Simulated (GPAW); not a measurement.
## Local fields in the dielectric function of NaF (Villiaumite)

Wanted: the dielectric function of NaF (Villiaumite), with cost.

Main program and level: GPAW 26.7.0; PBE and many-body steps on it, plane waves.

Report form: the programs' logs are mostly left out.

### 1. Set-up

It takes space group Fm-3m (No. 225, cubic). The conventional cell has a = 4.640 Å, b = 4.640 Å, c = 4.640 Å, α = 90.00°, β = 90.00°, γ = 90.00°. Na has 6 F at 2.32 Å nearest. Nearest to F lie 6 Na at 2.32 Å. Farther neighbours and most contacts between anions are not listed.

Structure file:

```xyz
2
Lattice="0.0000 2.3200 2.3200 2.3200 0.0000 2.3200 2.3200 2.3200 0.0000" Properties=species:S:1:pos:R:3 pbc="T T T"
Na    0.0000    0.0000    0.0000
F     2.3200    2.3200    2.3200
```

The cell and positions come from the Crystallography Open Database and are kept as given unless a step says otherwise.

### 2. Empty states on the mesh, 10×10×10 mesh, 33 bands

This step: GPAW 26.7.0; DFT, PBE, plane waves, PAW.

The sums over transitions need many empty states on a uniform mesh; this step solves for them.

Contents of run.py:

```python
import json
import numpy as np
from gpaw.mpi import world
from gpaw import GPAW

calc = GPAW('gs.gpw').fixed_density(kpts={'size': (10, 10, 10), 'gamma': True},
    nbands=39,
    convergence={'bands': 33},
    txt='nscf.txt')
calc.write('full.gpw', mode='all')
res = {}
kpts = calc.get_ibz_k_points()
res['kpts'] = kpts
res['eigenvalues'] = [calc.get_eigenvalues(kpt=k) for k in range(len(kpts))]
res['n_electrons'] = calc.get_number_of_electrons()

if world.rank == 0:
    with open('result.json', 'w') as f:
        json.dump(res, f, default=lambda x: x.tolist())
```

Launch:

```sh
> mpirun -n 4 gpaw python run.py
```

Run time: 12 s. Hardware: 4 MPI ranks of Arm Neoverse V1, shared host; peak memory 0.65 GiB.

This step gave:

```yaml
gap: 6.307 eV
k_of_the_valence_top: 0, 0, 0
k_of_the_conduction_bottom: 0, 0, 0
least_direct_gap: 6.307 eV
k_points_computed: 47
lowest_point_of_the_top_converged_band_above_the_valence_top: 55.8781 eV
```

On this mesh the gap is 6.307 eV.

### 3. RPA response

The response function is computed on a frequency grid, with local fields up to the given cutoff.

This step: linear response, RPA, on PBE, plane waves, PAW.

Contents of run.py:

```python
import json
import numpy as np
from gpaw.mpi import world
from gpaw.response.df import DielectricFunction

df = DielectricFunction('full.gpw',
    ecut=50,
    nbands=33,
    eta=0.2,
    frequencies={'type': 'nonlinear', 'domega0': 0.05, 'omega2': 10.0},
    intraband=False,
    txt='df.txt')
res = {'optical': {}, 'eels': []}
for d in 'x':
    y0, y = df.get_dielectric_function(direction=d, xc='RPA', filename=None)
    res['optical'][d] = [y0.real, y0.imag, y.real, y.imag]
res['w'] = df.get_frequencies()
for q_c in [[0.1, 0, 0], [0.2, 0, 0], [0.5, 0, 0], [0.8, 0, 0], [1.2, 0, 0]]:
    res['eels'].append(df.get_eels_spectrum(q_c=q_c, xc='RPA', filename=None))

if world.rank == 0:
    with open('result.json', 'w') as f:
        json.dump(res, f, default=lambda x: x.tolist())
```

Launch:

```sh
> mpirun -n 4 gpaw python run.py
```

Elapsed: 10 s, on 4 MPI ranks; peak memory 0.88 GiB.

Numbers from this step:

| Property | Result |
| --- | --- |
| ε at zero frequency | 1.773 |
| the same without local fields | 1.847 |

The static value is 1.77.

The ε₂ has structure finer than the step of the table below, so its rows give means over 1 eV, whole bins alone (the curve runs from 0 to 39.8 eV). Peaks (eV: height): xx, no local fields 7.6: 0.721, 11.0: 1.22, 14.0: 1.77, 19.2: 1.12, 32.8: 0.500; xx, local fields 7.6: 0.702, 9.8: 0.856, 11.0: 1.1, 14.0: 1.46, 20.4: 0.979, 30.0: 0.436.

RPA, broadening 0.2 eV. Table of ε₂ by photon energy; means over each step:

```csv
photon energy (eV),"xx, no local fields","xx, local fields"
1,0.00219,0.00202
2,0.00471,0.00435
3,0.00807,0.00748
4,0.0135,0.0126
5,0.0253,0.0239
6,0.104,0.101
7,0.445,0.435
8,0.627,0.606
9,0.699,0.664
10,0.827,0.767
11,0.982,0.884
12,0.849,0.740
13,0.856,0.678
14,1.52,1.24
15,0.977,0.871
16,0.835,0.709
17,0.759,0.635
18,0.729,0.595
19,0.899,0.692
20,1.05,0.904
21,0.666,0.674
22,0.472,0.449
23,0.418,0.393
24,0.437,0.418
25,0.321,0.311
26,0.285,0.276
27,0.312,0.277
28,0.321,0.271
29,0.443,0.358
30,0.456,0.428
31,0.385,0.377
32,0.457,0.395
33,0.467,0.402
34,0.417,0.398
35,0.338,0.383
36,0.251,0.298
37,0.251,0.284
38,0.283,0.307
39,0.275,0.306
```

The loss function, xx has structure finer than the step of the table below, so its rows give means over 1 eV, whole bins alone (the curve runs from 0 to 39.8 eV). Peaks (eV: height): 11.2: 0.313, 14.8: 0.499, 21.0: 0.764, 24.4: 0.488, 35.2: 0.438.

Optical limit, local fields. Loss function, xx against energy loss; means over each step:

energy loss (eV), loss function, xx and a bar:
```
        1      0.001 
        2      0.001 
        3      0.002 
        4      0.004 
        5      0.006 
        6      0.021 #
        7      0.087 ####
        8      0.134 ######
        9      0.164 #######
       10      0.200 #########
       11      0.246 ###########
       12      0.265 ###########
       13      0.203 #########
       14      0.340 ###############
       15      0.473 ####################
       16      0.418 ##################
       17      0.395 #################
       18      0.350 ###############
       19      0.328 ##############
       20      0.477 #####################
       21      0.698 ##############################
       22      0.510 ######################
       23      0.427 ##################
       24      0.424 ##################
       25      0.343 ###############
       26      0.299 #############
       27      0.248 ###########
       28      0.227 ##########
       29      0.264 ###########
       30      0.344 ###############
       31      0.341 ###############
       32      0.339 ###############
       33      0.375 ################
       34      0.389 #################
       35      0.419 ##################
       36      0.361 ###############
       37      0.317 ##############
       38      0.330 ##############
       39      0.366 ################
```

The -Im 1/eps(q) has structure finer than the step of the table below, so its rows give means over 2 eV, whole bins alone (the curve runs from 0 to 39.8 eV). Peaks (eV: height): q = 0.235 1/A 14.6: 0.484, 21.0: 0.728, 24.4: 0.467, 35.2: 0.434; q = 0.469 1/A 12.0: 0.278, 14.6: 0.464, 21.0: 0.662, 35.0: 0.440; q = 1.173 1/A 15.4: 0.292, 21.6: 0.441, 34.4: 0.439, 38.6: 0.378; q = 1.876 1/A 15.4: 0.165, 21.0: 0.263, 34.8: 0.371, 39.2: 0.378; q = 2.815 1/A 20.8: 0.0943, 31.6: 0.207, 35.0: 0.178, 39.4: 0.200.

RPA, local fields; q along the first reciprocal vector. The -Im 1/eps(q) by energy loss; means over each step:

```csv
energy loss (eV),q = 0.235 1/A,q = 0.469 1/A,q = 1.173 1/A,q = 1.876 1/A,q = 2.815 1/A
2,0.00131,0.00119,6.6e-4,3.1e-4,1.1e-4
4,0.00350,0.00305,0.00155,6.9e-4,2.5e-4
6,0.0256,0.0151,0.00349,0.00149,5.5e-4
8,0.130,0.114,0.0277,0.00721,0.00257
10,0.187,0.176,0.103,0.0236,0.00632
12,0.252,0.240,0.157,0.0534,0.0136
14,0.337,0.336,0.239,0.115,0.0270
16,0.402,0.378,0.250,0.137,0.0398
18,0.335,0.317,0.200,0.0893,0.0268
20,0.482,0.445,0.294,0.156,0.0586
22,0.532,0.526,0.402,0.227,0.0767
24,0.396,0.383,0.309,0.197,0.0713
26,0.285,0.283,0.240,0.152,0.0478
28,0.242,0.239,0.214,0.155,0.0626
30,0.334,0.333,0.329,0.271,0.138
32,0.353,0.372,0.385,0.323,0.186
34,0.391,0.401,0.415,0.346,0.155
36,0.364,0.366,0.370,0.307,0.150
38,0.335,0.340,0.364,0.330,0.164
```

### 4. ALDA response

This step: linear response, ALDA, on PBE, plane waves, PAW.

run.py, as its differences from that of step 3:

```diff
@@ -14,7 +14,7 @@
 for d in 'x':
-    y0, y = df.get_dielectric_function(direction=d, xc='RPA', filename=None)
+    y0, y = df.get_dielectric_function(direction=d, xc='ALDA', filename=None)
     res['optical'][d] = [y0.real, y0.imag, y.real, y.imag]
 res['w'] = df.get_frequencies()
-for q_c in [[0.1, 0, 0], [0.2, 0, 0], [0.5, 0, 0], [0.8, 0, 0], [1.2, 0, 0]]:
-    res['eels'].append(df.get_eels_spectrum(q_c=q_c, xc='RPA', filename=None))
+for q_c in [[0.5, 0, 0]]:
+    res['eels'].append(df.get_eels_spectrum(q_c=q_c, xc='ALDA', filename=None))
```

Launch:

```sh
> mpirun -n 4 gpaw python run.py
```

Elapsed: 5.1 s, on 4 MPI ranks; peak memory 0.9 GiB; 20 s of CPU time.

Numbers from this step:

```
ε at zero frequency           : 1.820
the same without local fields : 1.847
```

The static value is 1.82.

### 5. RPA response, local-field cutoff (10×10×10 mesh, 33 bands, screening to 100 eV, broadening 0.2 eV)

This step: linear response, RPA, on PBE, plane waves, PAW.

run.py, as its differences from that of step 4:

```diff
@@ -6,3 +6,3 @@
 df = DielectricFunction('full.gpw',
-    ecut=50,
+    ecut=100,
     nbands=33,
@@ -14,3 +14,3 @@
 for d in 'x':
-    y0, y = df.get_dielectric_function(direction=d, xc='ALDA', filename=None)
+    y0, y = df.get_dielectric_function(direction=d, xc='RPA', filename=None)
     res['optical'][d] = [y0.real, y0.imag, y.real, y.imag]
@@ -18,3 +18,3 @@
 for q_c in [[0.5, 0, 0]]:
-    res['eels'].append(df.get_eels_spectrum(q_c=q_c, xc='ALDA', filename=None))
+    res['eels'].append(df.get_eels_spectrum(q_c=q_c, xc='RPA', filename=None))
```

Launch:

```sh
> mpirun -n 4 gpaw python run.py
```

It took 5.4 s on 4 MPI ranks; peak memory 1 GiB.

Numbers from this step:

| Item | Value |
| --- | --- |
| ε at zero frequency | 1.768 |
| the same without local fields | 1.847 |

The static value is 1.77.

The ε₂ has structure finer than the step of the table below, so its rows give means over 1 eV, whole bins alone (the curve runs from 0 to 39.8 eV). Peaks (eV: height): xx, no local fields 7.6: 0.721, 11.0: 1.22, 14.0: 1.77, 19.2: 1.12, 32.8: 0.500; xx, local fields 7.6: 0.663, 9.8: 0.856, 11.0: 1.14, 14.0: 1.47, 20.4: 0.969, 30.0: 0.437.

RPA, broadening 0.2 eV. Table of ε₂ by photon energy; means over each step:

```csv
photon energy (eV),"xx, no local fields","xx, local fields"
1,0.00219,0.00198
2,0.00471,0.00426
3,0.00807,0.00730
4,0.0135,0.0122
5,0.0253,0.0230
6,0.104,0.0945
7,0.445,0.407
8,0.627,0.575
9,0.699,0.644
10,0.827,0.766
11,0.982,0.916
12,0.849,0.796
13,0.856,0.704
14,1.52,1.25
15,0.977,0.880
16,0.835,0.705
17,0.759,0.625
18,0.729,0.587
19,0.899,0.686
20,1.05,0.897
21,0.666,0.668
22,0.472,0.443
23,0.418,0.386
24,0.437,0.407
25,0.321,0.306
26,0.285,0.275
27,0.312,0.275
28,0.321,0.269
29,0.443,0.351
30,0.456,0.428
31,0.385,0.381
32,0.457,0.395
33,0.467,0.400
34,0.417,0.385
35,0.338,0.370
36,0.251,0.291
37,0.251,0.278
38,0.283,0.298
39,0.275,0.298
```

### 6. RPA response, fewer bands (10×10×10 mesh, 12 bands, screening to 50 eV, broadening 0.2 eV)

run.py, as its differences from that of step 5:

```diff
@@ -6,4 +6,4 @@
 df = DielectricFunction('full.gpw',
-    ecut=100,
-    nbands=33,
+    ecut=50,
+    nbands=12,
     eta=0.2,
@@ -17,3 +17,3 @@
 res['w'] = df.get_frequencies()
-for q_c in [[0.5, 0, 0]]:
+for q_c in []:
     res['eels'].append(df.get_eels_spectrum(q_c=q_c, xc='RPA', filename=None))
```

Launch:

```sh
> mpirun -n 4 gpaw python run.py
```

Elapsed: 3.6 s, on 4 MPI ranks; peak memory 0.48 GiB.

Numbers from this step:

```
ε at zero frequency           : 1.663
the same without local fields : 1.689
```

### 7. RPA response, scissors (10×10×10 mesh, 33 bands, screening to 50 eV, broadening 0.2 eV)

run.py, as its differences from that of step 6:

```diff
@@ -7,3 +7,3 @@
     ecut=50,
-    nbands=12,
+    nbands=33,
     eta=0.2,
@@ -11,2 +11,3 @@
     intraband=False,
+    eshift=1.5,
     txt='df.txt')
```

Launch:

```sh
> mpirun -n 4 gpaw python run.py
```

The job ended after 4 s (4 MPI ranks; peak memory 0.55 GiB; 16 s of CPU time).

This step gave:

| Quantity | Value |
| --- | --- |
| ε at zero frequency | 1.701 |
| the same without local fields | 1.766 |

The static value is 1.70.

### 8. RPA response, more bands than the file holds (10×10×10 mesh, 99 bands, screening to 30 eV, broadening 0.2 eV)

run.py, as its differences from that of step 7:

```diff
@@ -6,4 +6,4 @@
 df = DielectricFunction('full.gpw',
-    ecut=50,
-    nbands=33,
+    ecut=30,
+    nbands=99,
     eta=0.2,
@@ -11,3 +11,2 @@
     intraband=False,
-    eshift=1.5,
     txt='df.txt')
```

Launch:

```sh
> mpirun -n 4 gpaw python run.py
```

The job ended after 12 s (4 MPI ranks; peak memory 0.54 GiB).

The run stopped with an error after 12 s.

The fault put into this input: more bands than the file holds.

### 9. The runs together

Times are wall times on 4 MPI ranks of Arm Neoverse V1, shared host, good to a factor of about two.

```csv
run,ε(0),without local fields,time
RPA response,1.77,1.85,10 s
ALDA response,1.82,1.85,5.1 s
"RPA response, local-field cutoff (10×10×10 mesh, 33 bands, screening to 100 eV, broadening 0.2 eV)",1.77,1.85,5.4 s
"RPA response, fewer bands (10×10×10 mesh, 12 bands, screening to 50 eV, broadening 0.2 eV)",1.66,1.69,3.6 s
"RPA response, scissors (10×10×10 mesh, 33 bands, screening to 50 eV, broadening 0.2 eV)",1.70,1.77,4 s
```

### 10. What came out

| Item | Value |
| --- | --- |
| RPA response | ε(0) 1.77 |
| ALDA response | ε(0) 1.82 |
| RPA response, local-field cutoff (10×10×10 mesh, 33 bands, screening to 100 eV, broadening 0.2 eV) | ε(0) 1.77 |
| RPA response, fewer bands (10×10×10 mesh, 12 bands, screening to 50 eV, broadening 0.2 eV) | ε(0) 1.66 |
| RPA response, scissors (10×10×10 mesh, 33 bands, screening to 50 eV, broadening 0.2 eV) | ε(0) 1.70 |

In words: In the optical limit the electronic ε(0) is 1.77, against 1.85 without local fields. ALDA response: ε(0) = 1.82. RPA response, local-field cutoff (10×10×10 mesh, 33 bands, screening to 100 eV, broadening 0.2 eV): ε(0) = 1.77. RPA response, fewer bands (10×10×10 mesh, 12 bands, screening to 50 eV, broadening 0.2 eV): ε(0) = 1.66. RPA response, scissors (10×10×10 mesh, 33 bands, screening to 50 eV, broadening 0.2 eV): ε(0) = 1.70. ε(0) converges slowly with a Γ-centred mesh, and this one is not shown settled. Unless a shift is named, the levels are those of the density functional, and only a kernel with a long-range part can bind an exciton.

[Paths, hosts, dates, memory and timing lines, banners, echoed tables and standing remarks are left out of the program output.]

[Logs are printed without paths, hosts, clocks, repeated set-up lines and the standing remarks that a program may print on its own settings, such as how far it seeks lower states.]

[Runs of the session that timed out or met a known fault of the program may be left out.]

[Hosts, paths, dates, database ids (printed as entryN), source tags and the programs' standing remarks are cut or masked in the printed files.]
